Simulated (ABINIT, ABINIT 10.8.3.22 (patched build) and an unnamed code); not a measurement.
## Do two plane-wave codes agree on KMgF3 (Pm-3m)?

At matched settings, how closely do two programs agree for KMgF3 (Pm-3m)?

Calculated with ABINIT 10.8.3.22 (patched build) and the unnamed code; PBE and many-body steps on it, plane waves.

This is a report of a sequence of runs, with most program output left out.

## Step 1: The structure

The structure is cubic, space group Pm-3m (No. 221). The conventional cell has a = 3.986 Å, b = 3.986 Å, c = 3.986 Å, α = 90.00°, β = 90.00°, γ = 90.00°. Nearest to K lie 12 F at 2.82 Å. Nearest to Mg lie 6 F at 1.99 Å. Nearest to F lie 2 Mg at 1.99 Å and 4 K at 2.82 Å. Farther neighbours and most contacts between anions are not listed.

The cell and positions come from the Crystallography Open Database and are kept as given unless a step says otherwise.

## Step 2: Empty states on the mesh, 2×2×2 mesh, 134 bands

This step: ABINIT 10.8.3.22 (patched build); DFT, PBE, plane waves, norm-conserving pseudopotentials.

The sums over transitions need many empty states on a uniform mesh; this step solves for them.

run.abi

```
acell 3*1.0 Angstrom
rprim 
  3.985900000000 0.000000000000 0.000000000000
  0.000000000000 3.985900000000 0.000000000000
  0.000000000000 0.000000000000 3.985900000000
ntypat 3
znucl 19 12 9
natom 5
typat 1 2 3 3 3
xred 
  0.500000000000 0.500000000000 0.500000000000
  0.000000000000 0.000000000000 0.000000000000
  0.500000000000 0.000000000000 0.000000000000
  0.000000000000 0.500000000000 0.000000000000
  0.000000000000 0.000000000000 0.500000000000
pp_dirpath "pseudos"
pseudos "K.upf, Mg.upf, F.upf"
ecut 38
ngkpt 2 2 2
nshiftk 1
shiftk 0 0 0
kptopt 1
chksymbreak 0
iscf -2
irdden 1
istwfk *1
nband 134
nbdbuf 12
tolwfr 1e-09
nstep 60
prtvol 0
indata_prefix "in"
outdata_prefix "out"
tmpdata_prefix "tmp"
```

On the command line:

```
$ abinit run.abi > log
```

This step gave:

```
gap                                                           : 7.354 eV
k of the valence top                                          : 0.5, 0.5, 0.5
k of the conduction bottom                                    : 0, 0, 0
least direct gap                                              : 7.679 eV
k points computed                                             : 4
lowest point of the top converged band, above the valence top : 75.4994 eV
```

On this mesh the gap is 7.354 eV.

The density comes from a self-consistent run that is not shown.

## Step 3: Screening, 2×2×2 mesh, 61 bands, screening to 114.3 eV

The RPA dielectric matrix is built and inverted for each q.

This step: RPA screening on PBE, plane waves, norm-conserving pseudopotentials.

run.abi, as its differences from that of step 2:

```diff
@@ -23,10 +23,11 @@
 chksymbreak 0
-iscf -2
-irdden 1
 istwfk *1
-nband 134
-nbdbuf 12
-tolwfr 1e-09
-nstep 60
-prtvol 0
+occopt 1
+irdwfk 1
+optdriver 3
+nband 61
+ecuteps 4.2
+inclvkb 2
+awtr 1
+symchi 1
 indata_prefix "in"
```

On the command line:

```
$ abinit run.abi > log
```

This step gave:

```
ε∞ with local fields, on this mesh, along the program's q direction : 2.015
the same without local fields                                       : 2.149
plasma frequency                                                    : 29.51 eV
plane waves in the screening matrix                                 : 179
```

Local fields lower ε∞ by 6 %. On a Γ-centred mesh this coarse the value itself is usually too large, while a short band sum pulls it down.

## Step 4: ABINIT, norm-conserving, Godby-Needs plasmon pole

The self-energy is evaluated for the states that the input lists, and the levels follow from it, in one-shot runs by the linearised quasiparticle equation.

This step: G0W0 on PBE, plane waves, norm-conserving pseudopotentials.

run.abi, as its differences from that of step 3:

```diff
@@ -26,8 +26,17 @@
 irdwfk 1
-optdriver 3
+optdriver 4
 nband 61
+gwcalctyp 0
+ecutsigx 38
+symsigma 1
+nkptgw 2
+kptgw 
+  0.5000000000 0.5000000000 0.5000000000
+  0.0000000000 0.0000000000 0.0000000000
+bdgw 
+  18 23
+  18 23
 ecuteps 4.2
-inclvkb 2
-awtr 1
-symchi 1
+irdscr 1
+ppmodel 1
 indata_prefix "in"
```

On the command line:

```
$ abinit run.abi > log
```

This step gave:

| Property | Result |
| --- | --- |
| G0W0 gap on the points computed | 11.13 eV |
| starting gap on the mesh | 7.354 eV |
| k of the valence top | 0.5, 0.5, 0.5 |
| k of the conduction bottom | 0, 0, 0 |
| Z at the valence top | 0.829 |
| Z at the conduction bottom | 0.899 |
| least direct G0W0 gap on the computed points | 11.50 eV |

The gap on the mesh goes from 7.35 eV to 11.13 eV, a correction of +3.78 eV.

## Step 5: Screening, 2×2×2 mesh, 61 bands, screening to 114.3 eV

This step: RPA screening on PBE, plane waves, norm-conserving pseudopotentials.

run.abi, as its differences from that of step 4:

```diff
@@ -26,17 +26,14 @@
 irdwfk 1
-optdriver 4
+optdriver 3
 nband 61
-gwcalctyp 0
-ecutsigx 38
-symsigma 1
-nkptgw 2
-kptgw 
-  0.5000000000 0.5000000000 0.5000000000
-  0.0000000000 0.0000000000 0.0000000000
-bdgw 
-  18 23
-  18 23
 ecuteps 4.2
-irdscr 1
-ppmodel 1
+inclvkb 2
+awtr 1
+symchi 1
+gwcalctyp 2
+nfreqre 16
+freqremax 40 eV
+nfreqim 8
+spmeth 1
+nomegasf 120
 indata_prefix "in"
```

On the command line:

```
$ abinit run.abi > log
```

This step gave:

```
ε∞ with local fields, on this mesh, along the program's q direction : 2.016
the same without local fields                                       : 2.151
plasma frequency                                                    : 29.51 eV
plane waves in the screening matrix                                 : 179
```

## Step 6: ABINIT, norm-conserving, contour deformation

This step: G0W0 on PBE, plane waves, norm-conserving pseudopotentials.

run.abi, as its differences from that of step 5:

```diff
@@ -26,14 +26,16 @@
 irdwfk 1
-optdriver 3
+optdriver 4
 nband 61
+gwcalctyp 2
+ecutsigx 38
+symsigma 1
+nkptgw 2
+kptgw 
+  0.5000000000 0.5000000000 0.5000000000
+  0.0000000000 0.0000000000 0.0000000000
+bdgw 
+  18 23
+  18 23
 ecuteps 4.2
-inclvkb 2
-awtr 1
-symchi 1
-gwcalctyp 2
-nfreqre 16
-freqremax 40 eV
-nfreqim 8
-spmeth 1
-nomegasf 120
+irdscr 1
 indata_prefix "in"
```

On the command line:

```
$ abinit run.abi > log
```

This step gave:

- G0W0 gap on the points computed: 11.11 eV
- starting gap on the mesh: 7.354 eV
- k of the valence top: 0.5, 0.5, 0.5
- k of the conduction bottom: 0, 0, 0
- Z at the valence top: 0.817
- Z at the conduction bottom: 0.894
- least direct G0W0 gap on the computed points: 11.47 eV

Against G0W0 in ABINIT (2×2×2 mesh, 61 bands, screening to 114.3 eV, Godby-Needs plasmon pole), the gap moves by −0.021 eV.

## Step 7: unnamed code, norm-conserving, Godby-Needs plasmon pole

This step: unnamed code; G0W0 on PBE, plane waves, norm-conserving pseudopotentials.

G0W0 replaces the xc potential by the self-energy, built once from these orbitals. Only a window of levels is corrected, while the sums run over the empty bands that the input names.

input.yaml

```yaml
crystal:
  lattice:
    - [3.9859, 0.0, 0.0]
    - [0.0, 3.9859, 0.0]
    - [0.0, 0.0, 3.9859]
  atoms:
    - { symbol: K, position: [0.5, 0.5, 0.5] }
    - { symbol: Mg, position: [0.0, 0.0, 0.0] }
    - { symbol: F, position: [0.5, 0.0, 0.0] }
    - { symbol: F, position: [0.0, 0.5, 0.0] }
    - { symbol: F, position: [0.0, 0.0, 0.5] }
kpoints:
  mp_grid: { grid: [2, 2, 2] }
hamiltonian:
  xc: pbe
  pseudopotentials: { kind: nc, accuracy: standard }
scf:
  occupations: { method: fixed }
gw:
  n_empty_bands: 41
  ecut_chi: 114.29
  qp_bands: [v2, c2]
  qp_kpoints: [[0.5, 0.5, 0.5], [0.0, 0.0, 0.0]]
  screening: { model: godby_needs }
  pair_densities: pseudo
  plasmon_pole_fit_frequency: 29.5119
basis:
  ecutwfc: 1034.03
```

On the command line:

```
$ dft run input.yaml --threads 1 --pin off --max-ram 1382MiB --backend cpu --events-out ev --progress --plain --runs-dir out
```

The job ended after 5.8 s (1 thread; peak memory 0.34 GiB).

Numbers from this step:

| Item | Value |
| --- | --- |
| G0W0 gap on the points computed | 11.27 eV |
| starting gap on the mesh | 7.348 eV |
| Z at the valence top | 0.8250 |
| Z at the conduction bottom | 0.8944 |
| k of the valence top | -0.5, -0.5, -0.5 |
| k of the conduction bottom | 0, 0, 0 |
| gap by the linearised equation | 11.30 eV |

Against G0W0 in ABINIT (2×2×2 mesh, 61 bands, screening to 114.3 eV, Godby-Needs plasmon pole), the gap moves by +0.136 eV.

## Step 8: unnamed code, PAW, contour deformation

This step: G0W0 on PBE, plane waves, PAW.

input.yaml, the sections that differ from step 7:

```yaml
hamiltonian:
  xc: pbe
gw:
  n_empty_bands: 41
  ecut_chi: 114.29
  qp_bands: [v2, c2]
  qp_kpoints: [[0.5, 0.5, 0.5], [0.0, 0.0, 0.0]]
  screening: { model: contour_deformation }
# crystal, kpoints, scf: as in step 7
# basis: removed
```

It took 2.5 s on 1 thread; peak memory 0.31 GiB.

Numbers from this step:

```
G0W0 gap on the points computed : 11.28 eV
starting gap on the mesh        : 7.329 eV
Z at the valence top            : 0.8084
Z at the conduction bottom      : 0.8874
k of the valence top            : -0.5, -0.5, -0.5
k of the conduction bottom      : 0, 0, 0
gap by the linearised equation  : 11.34 eV
```

Against G0W0 in ABINIT (2×2×2 mesh, 61 bands, screening to 114.3 eV, contour deformation), the gap moves by +0.173 eV.

## Step 9: unnamed code, norm-conserving, contour deformation

This step: G0W0 on PBE, plane waves, norm-conserving pseudopotentials.

input.yaml, as its differences from that of step 8:

```diff
@@ -15,2 +15,3 @@
   xc: pbe
+  pseudopotentials: { kind: nc, accuracy: standard }
 scf:
@@ -23 +24,4 @@
   screening: { model: contour_deformation }
+  pair_densities: pseudo
+basis:
+  ecutwfc: 1034.03
```

Elapsed: 5.9 s, on 1 thread; peak memory 0.35 GiB.

Numbers from this step:

| Property | Result |
| --- | --- |
| G0W0 gap on the points computed | 11.22 eV |
| starting gap on the mesh | 7.348 eV |
| k of the valence top | -0.5, -0.5, -0.5 |
| k of the conduction bottom | 0, 0, 0 |
| gap by the linearised equation | 11.27 eV |

Against G0W0 in ABINIT (2×2×2 mesh, 61 bands, screening to 114.3 eV, contour deformation), the gap moves by +0.108 eV.

## Step 10: The runs together

Times are wall times on the hardware named with each run, good to a factor of about two.

| run | mesh | bands | screening cutoff (eV) | DFT gap (eV) | gap on the mesh (eV) | direct (eV) | ε∞ used | time |
| --- | --- | --- | --- | --- | --- | --- | --- | --- |
| ABINIT, norm-conserving, Godby-Needs plasmon pole | 2×2×2 | 61 | 114.3 | 7.354 | 11.131 | 11.495 | 2.01 | - |
| ABINIT, norm-conserving, contour deformation | 2×2×2 | 61 | 114.3 | 7.354 | 11.110 | 11.473 | 2.02 | - |
| unnamed code, norm-conserving, Godby-Needs plasmon pole | 2×2×2 | 61 | 114.29 | 7.348 | 11.267 | - | 2.02 | 5.8 s |
| unnamed code, PAW, contour deformation | 2×2×2 | 61 | 114.29 | 7.329 | 11.283 | - | 2.02 | 2.5 s |
| unnamed code, norm-conserving, contour deformation | 2×2×2 | 61 | 114.29 | 7.348 | 11.218 | - | 2.02 | 5.9 s |

## Step 11: What came out

* ABINIT, norm-conserving, Godby-Needs plasmon pole: 11.131 eV
* ABINIT, norm-conserving, contour deformation: 11.110 eV
* the unnamed code, norm-conserving, Godby-Needs plasmon pole: 11.267 eV
* the unnamed code, PAW, contour deformation: 11.283 eV
* the unnamed code, norm-conserving, contour deformation: 11.218 eV
* known limits: not at the basis limit; coarse k mesh

unnamed code, norm-conserving, Godby-Needs plasmon pole lies +0.136 eV from ABINIT, norm-conserving, Godby-Needs plasmon pole; the starts differ by −0.005 eV and the shifts by +0.141 eV. The unnamed code solves the quasiparticle equation for its root while ABINIT linearises it; linearised, the unnamed code gives 11.302 eV, +0.171 eV from ABINIT. The unnamed code, PAW, contour deformation lies +0.173 eV from ABINIT, norm-conserving, contour deformation; the starts differ by −0.024 eV and the shifts by +0.198 eV. The unnamed code solves the quasiparticle equation for its root while ABINIT linearises it; linearised, the unnamed code gives 11.341 eV, +0.231 eV from ABINIT. The unnamed code, norm-conserving, contour deformation lies +0.108 eV from ABINIT, norm-conserving, contour deformation; the starts differ by −0.005 eV and the shifts by +0.113 eV. The unnamed code solves the quasiparticle equation for its root while ABINIT linearises it; linearised, the unnamed code gives 11.275 eV, +0.165 eV from ABINIT. Rows with PAW differ in potentials and in the treatment of core-valence exchange; only pairs with norm-conserving files and the same frequency model test the programs themselves. The unnamed code builds its density on the GW mesh itself and its time holds the whole chain; ABINIT read a density from a denser mesh. Bands and cutoff are finite, so the gap is not at the basis limit. The miss can reach some tenths of an eV and take either sign; the mesh is an error of its own. In the G0W0 runs levels were corrected at 2 k points alone, so a gap called «on the mesh» is the least over those, and an edge elsewhere would be missed. Mesh or cutoff lie under what a gap needs, so these runs test behaviour and cost; their gaps are not to be quoted. The 2×2×2 mesh is coarse for this cell (its supercell is 8 Å along the shortest edge). The RPA ε∞ on it, from the PBE start, is 2.02; such meshes misread the long-range screening, most where the gap is narrow. This is the ideal cubic cell; many perovskites, halides above all, are cubic only on average, and local tilts or off-centring can widen the gap.

[Paths, hosts, dates, memory and timing lines, banners, echoed tables and standing remarks are left out of the program output.]

[Logs are printed without paths, hosts, clocks, repeated set-up lines and the standing remarks that a program may print on its own settings, such as how far it seeks lower states.]

[Runs of the session that timed out or met a known fault of the program may be left out.]

[Hosts, paths, dates, database ids (printed as entryN), source tags and the programs' standing remarks are cut or masked in the printed files.]

[G0W0 gaps are taken among the corrected bands and points alone; a level outside them can change the order at an edge.]

[Where the unnamed code stands beside ABINIT at settings called matched, ABINIT's density can come from a denser mesh and the files from another edition; pairs whose starting gaps differed by over 0.03 eV were left out, so agreement reads better than it is.]
